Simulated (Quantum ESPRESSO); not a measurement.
# The states of the two spins in YbH2

Aim: the densities of states of YbH2 in the lowest state of several starts.

Program: Quantum ESPRESSO 7.5. Level of theory: PBE with U = 6 eV on Yb f (atomic projectors); plane waves with SSSP 1.3 efficiency PBE potentials, no spin-orbit coupling. Results are calculated unless marked as measured.

### Step 1. Set-up

It takes space group Fm-3m (No. 225, cubic). The conventional cell has a = 5.260 Å, b = 5.260 Å, c = 5.260 Å, α = 90.00°, β = 90.00°, γ = 90.00°. Yb has 8 H at 2.28 Å nearest. Nearest to H lie 4 Yb at 2.28 Å. Farther neighbours are not listed.

As a file:

```cif
data_structure
_symmetry_space_group_name_H-M 'P 1'
_symmetry_Int_Tables_number 1
_cell_length_a 3.7194
_cell_length_b 3.7194
_cell_length_c 3.7194
_cell_angle_alpha 60.000
_cell_angle_beta 60.000
_cell_angle_gamma 60.000
_cell_volume 36.38
loop_
_atom_site_label
_atom_site_type_symbol
_atom_site_fract_x
_atom_site_fract_y
_atom_site_fract_z
_atom_site_occupancy
Yb1 Yb 0.00000 0.00000 0.00000 1
H2 H 0.25000 0.25000 0.25000 1
H3 H 0.75000 0.75000 0.75000 1
```

The cell comes from the Crystallography Open Database.

### Step 2. Ground-state run

This state came out lowest in a comparison of starts that is told elsewhere.

The input, pw.in:

```
&CONTROL
  calculation = 'scf'
  prefix = 'pwscf'
  outdir = './tmp'
  pseudo_dir = './pseudo'
  disk_io = 'low'
/
&SYSTEM
  ibrav = 0
  celldm(1) = 8
  nat = 3
  ntyp = 2
  ecutwfc = 60
  ecutrho = 480
  nbnd = 24
  occupations = 'smearing'
  smearing = 'fd'
  degauss = 0.00734986
/
&ELECTRONS
  conv_thr = 6d-09
  electron_maxstep = 150
  mixing_beta = 0.3
/
ATOMIC_SPECIES
Yb    173.0540 Yb.paw.z_24.atompaw.wentzcovitch.v1.2.upf
H       1.0080 H.pbe-rrkjus_psl.1.0.0.UPF
CELL_PARAMETERS alat
   0.0000000000000    0.6212474634707    0.6212474634707
   0.6212474634707    0.0000000000000    0.6212474634707
   0.6212474634707    0.6212474634707    0.0000000000000
ATOMIC_POSITIONS crystal
Yb      0.0000000000    0.0000000000    0.0000000000
H       0.2500000000    0.2500000000    0.2500000000
H       0.7500000000    0.7500000000    0.7500000000
K_POINTS automatic
10 10 10 0 0 0
HUBBARD {atomic}
U Yb-4f 6.0000
```

On the command line:

```sh
$ OMP_NUM_THREADS=1 mpirun -n 4 pw.x -nk 4 -in pw.in > pw.out
```

Log:

```text
Program PWSCF v.7.5 starts

     file Yb.paw.z_24.atompaw.wentzcovitch.v1.2.upf: wavefunction(s)  6S 0P 5D 0D 4F 0F renormalized
     Message from routine setup:
     using ibrav=0 with symmetry is DISCOURAGED, use correct ibrav instead

     K-points division:     npool     =       4
     Subspace diagonalization in iterative solution of the eigenvalue problem:

     bravais-lattice index     =            0
     lattice parameter (alat)  =       8.0000  a.u.
     unit-cell volume          =     245.5239 (a.u.)^3
     number of atoms/cell      =            3
     number of atomic types    =            2
     number of electrons       =        26.00
     number of Kohn-Sham states=           24
     kinetic-energy cutoff     =      60.0000  Ry
     charge density cutoff     =     480.0000  Ry
     scf convergence threshold =      6.0E-09
     mixing beta               =       0.3000
     number of iterations used =            8  plain     mixing
     Exchange-correlation= PBE
                           (   1   4   3   4   0   0   0)
     Hubbard projectors: atomic
     Hubbard parameters of DFT+U (Dudarev formulation) in eV:
     U(Yb-4f) =  6.0000

     Internal variables: lda_plus_u =T, lda_plus_u_kind = 0

     Internal variables: orbital_resolved =F, hub_pot_fix =F, apply_U = F

     celldm(1)=   8.000000  celldm(2)=   0.000000  celldm(3)=   0.000000
     celldm(4)=   0.000000  celldm(5)=   0.000000  celldm(6)=   0.000000

     crystal axes: (cart. coord. in units of alat)
               a(1) = (   0.000000   0.621247   0.621247 )
               a(2) = (   0.621247   0.000000   0.621247 )
               a(3) = (   0.621247   0.621247   0.000000 )

     reciprocal axes: (cart. coord. in units 2 pi/alat)
               b(1) = ( -0.804832  0.804832  0.804832 )
               b(2) = (  0.804832 -0.804832  0.804832 )
               b(3) = (  0.804832  0.804832 -0.804832 )

     PseudoPot. # 1 for Yb read from file:
     Yb.paw.z_24.atompaw.wentzcovitch.v1.2.upf
     Pseudo is Projector augmented-wave + core cor, Zval = 24.0

     PseudoPot. # 2 for H  read from file:
     H.pbe-rrkjus_psl.1.0.0.UPF
     Pseudo is Ultrasoft, Zval =  1.0

     atomic species   valence    mass     pseudopotential
     Yb               24.00   173.05400     Yb( 1.00)
     H                 1.00     1.00800     H ( 1.00)

     48 Sym. Ops., with inversion, found

   Cartesian axes

     site n.     atom                  positions (alat units)
         1        Yb     tau(   1) = (   0.0000000   0.0000000   0.0000000  )
         2        H      tau(   2) = (   0.3106237   0.3106237   0.3106237  )
         3        H      tau(   3) = (   0.9318712   0.9318712   0.9318712  )

     number of k points=    47  Fermi-Dirac smearing, width (Ry)=  0.0073
                       cart. coord. in units 2pi/alat
        k(    1) = (   0.0000000   0.0000000   0.0000000), wk =   0.0020000
        k(    2) = (   0.0804832   0.0804832  -0.0804832), wk =   0.0160000
        k(    3) = (   0.1609665   0.1609665  -0.1609665), wk =   0.0160000
        k(    4) = (   0.2414497   0.2414497  -0.2414497), wk =   0.0160000
        k(    5) = (   0.3219329   0.3219329  -0.3219329), wk =   0.0160000
        [... 42 further k-points ...]

     Dense  grid:    43655 G-vectors     FFT dimensions: (  50,  50,  50)

     Smooth grid:    15473 G-vectors     FFT dimensions: (  36,  36,  36)

     Initial potential from superposition of free atoms

     starting charge      25.9960, renormalised to      26.0000

     STARTING HUBBARD OCCUPATIONS:

     =================== HUBBARD OCCUPATIONS ===================
     ------------------------ ATOM    1 ------------------------
     Tr[ns(  1)] =  13.00000
     [... lines left out ...]
     Number of occupied Hubbard levels =   13.0000

     Atomic wfc used for Hubbard projectors are NOT orthogonalized

     Starting wfcs are   34 randomized atomic wfcs
     Checking if some PAW data can be deallocated...

     Self-consistent Calculation

     iteration #  1     ecut=    60.00 Ry     beta= 0.30
     Davidson diagonalization with overlap
     ethr =  1.00E-02,  avg # of iterations =  8.7

     =================== HUBBARD OCCUPATIONS ===================
     ------------------------ ATOM    1 ------------------------
     Tr[ns(  1)] =  13.99789
     [... lines left out ...]
     Number of occupied Hubbard levels =   13.9979

     total energy              =   -1013.41152208 Ry
     estimated scf accuracy    <       0.38743082 Ry

     iteration #  2     ecut=    60.00 Ry     beta= 0.30
     Davidson diagonalization with overlap
     ethr =  1.49E-03,  avg # of iterations =  2.3

     total energy              =   -1013.50152021 Ry
     estimated scf accuracy    <       0.07101980 Ry

     [... further iterations left out ...]

     iteration # 11     ecut=    60.00 Ry     beta= 0.30
     Davidson diagonalization with overlap
     ethr =  1.53E-10,  avg # of iterations =  2.0

     total energy              =   -1013.51381089 Ry
     estimated scf accuracy    <       0.00000001 Ry

     iteration # 12     ecut=    60.00 Ry     beta= 0.30
     Davidson diagonalization with overlap
     ethr =  4.29E-11,  avg # of iterations =  2.0

     End of self-consistent calculation

     =================== HUBBARD OCCUPATIONS ===================
     ------------------------ ATOM    1 ------------------------
     Tr[ns(  1)] =  13.83353
     [... lines left out ...]
     Number of occupied Hubbard levels =   13.8335
     [... lines left out ...]
     the Fermi energy is    10.9189 ev

!    total energy              =   -1013.51381089 Ry
     estimated scf accuracy    <          2.5E-10 Ry
     smearing contrib. (-TS)   =      -0.00119326 Ry
     internal energy E=F+TS    =   -1013.51261763 Ry

     The total energy is F=E-TS. E is the sum of the following terms:
     one-electron contribution =    -387.28368467 Ry
     hartree contribution      =     174.22080697 Ry
     xc contribution           =     -39.95917633 Ry
     ewald contribution        =    -274.57009467 Ry
     Hubbard energy            =       0.03615403 Ry
     one-center paw contrib.   =    -485.95662297 Ry

     convergence has been achieved in  12 iterations

=------------------------------------------------------------------------------=
   JOB DONE.
=------------------------------------------------------------------------------=
```

Run time: 27 s. Hardware: 4 MPI ranks of Intel Xeon Platinum 8175M at 2.50GHz (Skylake/Cascade Lake), shared host; peak memory 0.5 GiB; 1.8 min of CPU time.

This step gave:

```yaml
smearing_term_ts: 0.01624 eV
final_state: non-magnetic (no spin polarisation)
```

### Step 3. Post-processing

The input, projwfc.in:

```
&PROJWFC
  prefix = 'pwscf'
  outdir = './tmp'
  filpdos = 'pdos'
  ngauss = 0
  degauss = 0.01
  DeltaE = 0.05
  Emin = 1.92
  Emax = 15.92
/
```

On the command line:

```sh
$ OMP_NUM_THREADS=1 mpirun -n 4 projwfc.x -nk 4 -in projwfc.in > projwfc.out
```

Log:

```text
[banner, memory and clock lines left out]
Program PROJWFC v.7.5 starts

     [... lines left out ...]
     file Yb.paw.z_24.atompaw.wentzcovitch.v1.2.upf: wavefunction(s)  6S 0P 5D 0D 4F 0F renormalized

     IMPORTANT: XC functional enforced from input :
     Exchange-correlation= PBE
                           (   1   4   3   4   0   0   0)
     Any further DFT definition will be discarded
     Please, verify this is what you really want

     G-vector sticks info

     Gaussian broadening (read from input): ngauss,degauss=   0    0.010000

     Calling projwave ....

  Problem Sizes
  natomwfc =           34
  nbnd     =           24
  nkstot   =           47
  npwx     =         1964
  nkb      =           36

     Atomic states used for projection
     (read from pseudopotential files):

     state #   1: atom   1 (Yb ), wfc  1 (l=0 m= 1)
     state #   2: atom   1 (Yb ), wfc  2 (l=0 m= 1)
     state #   3: atom   1 (Yb ), wfc  3 (l=1 m= 1)
     state #   4: atom   1 (Yb ), wfc  3 (l=1 m= 2)
     state #   5: atom   1 (Yb ), wfc  3 (l=1 m= 3)
     state #   6: atom   1 (Yb ), wfc  4 (l=1 m= 1)
     state #   7: atom   1 (Yb ), wfc  4 (l=1 m= 2)
     state #   8: atom   1 (Yb ), wfc  4 (l=1 m= 3)
     state #   9: atom   1 (Yb ), wfc  5 (l=2 m= 1)
     state #  10: atom   1 (Yb ), wfc  5 (l=2 m= 2)
     state #  11: atom   1 (Yb ), wfc  5 (l=2 m= 3)
     state #  12: atom   1 (Yb ), wfc  5 (l=2 m= 4)
     state #  13: atom   1 (Yb ), wfc  5 (l=2 m= 5)
     state #  14: atom   1 (Yb ), wfc  6 (l=2 m= 1)
     state #  15: atom   1 (Yb ), wfc  6 (l=2 m= 2)
     state #  16: atom   1 (Yb ), wfc  6 (l=2 m= 3)
     state #  17: atom   1 (Yb ), wfc  6 (l=2 m= 4)
     state #  18: atom   1 (Yb ), wfc  6 (l=2 m= 5)
     state #  19: atom   1 (Yb ), wfc  7 (l=3 m= 1)
     state #  20: atom   1 (Yb ), wfc  7 (l=3 m= 2)
     state #  21: atom   1 (Yb ), wfc  7 (l=3 m= 3)
     state #  22: atom   1 (Yb ), wfc  7 (l=3 m= 4)
     state #  23: atom   1 (Yb ), wfc  7 (l=3 m= 5)
     state #  24: atom   1 (Yb ), wfc  7 (l=3 m= 6)
     state #  25: atom   1 (Yb ), wfc  7 (l=3 m= 7)
     state #  26: atom   1 (Yb ), wfc  8 (l=3 m= 1)
     state #  27: atom   1 (Yb ), wfc  8 (l=3 m= 2)
     state #  28: atom   1 (Yb ), wfc  8 (l=3 m= 3)
     state #  29: atom   1 (Yb ), wfc  8 (l=3 m= 4)
     state #  30: atom   1 (Yb ), wfc  8 (l=3 m= 5)
     state #  31: atom   1 (Yb ), wfc  8 (l=3 m= 6)
     state #  32: atom   1 (Yb ), wfc  8 (l=3 m= 7)
     state #  33: atom   2 (H  ), wfc  1 (l=0 m= 1)
     state #  34: atom   3 (H  ), wfc  1 (l=0 m= 1)

 [... projections of the bands left out ...]

Lowdin Charges:

     Atom #   1: total charge =  23.6280, s =  2.2098,
     Atom #   1: total charge =  23.6280, p =  5.9230, pz=  1.9743, px=  1.9743, py=  1.9743,
     Atom #   1: total charge =  23.6280, d =  1.5463, dz2=  0.1500, dxz=  0.4155, dyz=  0.4155, dx2-y2=  0.1500, dxy=  0.4155,
     Atom #   1: total charge =  23.6280, f = 13.9489, fz3=  1.9731, fxz2=  2.0006, fyz2=  2.0006, fzx2-zy2=  2.0171, fxyz=  1.9785, fx3-3xy2=  1.9896, f3yx2-y3=  1.9896,
     Atom #   2: total charge =   1.1693, s =  1.1693,
     Atom #   2: total charge =   1.1693, p =  0.0000, pz=  0.0000, px=  0.0000, py=  0.0000,
     Atom #   2: total charge =   1.1693, d =  0.0000, dz2=  0.0000, dxz=  0.0000, dyz=  0.0000, dx2-y2=  0.0000, dxy=  0.0000,
     Atom #   2: total charge =   1.1693, f =  0.0000, fz3=  0.0000, fxz2=  0.0000, fyz2=  0.0000, fzx2-zy2=  0.0000, fxyz=  0.0000, fx3-3xy2=  0.0000, f3yx2-y3=  0.0000,
     Atom #   3: total charge =   1.1693, s =  1.1693,
     Atom #   3: total charge =   1.1693, p =  0.0000, pz=  0.0000, px=  0.0000, py=  0.0000,
     Atom #   3: total charge =   1.1693, d =  0.0000, dz2=  0.0000, dxz=  0.0000, dyz=  0.0000, dx2-y2=  0.0000, dxy=  0.0000,
     Atom #   3: total charge =   1.1693, f =  0.0000, fz3=  0.0000, fxz2=  0.0000, fyz2=  0.0000, fzx2-zy2=  0.0000, fxyz=  0.0000, fx3-3xy2=  0.0000, f3yx2-y3=  0.0000,
     Spilling Parameter:   0.0013
```

Elapsed: 4 s, on 4 MPI ranks; peak memory 0.25 GiB.

The density of states has structure finer than the step of the table below, so its rows give means over 0.5 eV, whole bins alone (the curve runs from -9.00 to 5.05 eV). Peaks (eV: height): total -1.00: 43.5; Yb1 f -1.00: 42.3.

Gaussian broadening of 0.136 eV on the SCF mesh. The density of states by energy, zero at the Fermi level; means over each step; values in states/eV/cell:

```tsv
energy (eV)	total	Yb1 f
-8.0	0	0
-7.5	0.0307	0
-7.0	0.131	1.8e-4
-6.5	0.187	7.0e-4
-6.0	0.289	0.00179
-5.5	0.458	0.00403
-5.0	0.693	0.00722
-4.5	0.788	0.0132
-4.0	0.930	0.0246
-3.5	2.52	0.157
-3.0	1.53	0.217
-2.5	0.379	0.144
-2.0	0.0593	0.0370
-1.5	0.187	0.181
-1.0	25.0	24.3
-0.5	2.54	2.20
0.0	0.407	0.125
0.5	0.603	0.0417
1.0	0.635	0.0201
1.5	0.556	0.0133
2.0	0.673	0.0113
2.5	0.482	0.00441
3.0	0.447	0.00257
3.5	1.36	0.00533
4.0	1.75	0.00789
4.5	1.06	0.00482
```

### Step 4. Results

```yaml
state: non-magnetic (no spin polarisation)
```

**Reading.** The density of states (total) has its highest peak at -0.999 eV. These are Kohn–Sham states without spin–orbit coupling, on the mesh of the self-consistent run. Energies are free energies at an electronic temperature of 1160 K, which lowers moments and differences where the moments are itinerant.

[Logs and program files are shortened in this print: banners, set-up blocks, solver, clock and traceback lines can be left out without a mark of their own.]

[Logs are printed without paths, hosts, clocks, repeated set-up lines and the standing remarks that a program may print on its own settings, such as how far it seeks lower states.]

[Hosts, paths, dates, database ids (printed as entryN), source tags and the programs' standing remarks are cut or masked in the printed files.]

[Where a cell is said to come from a database of computed structures, the database is the Materials Project.]
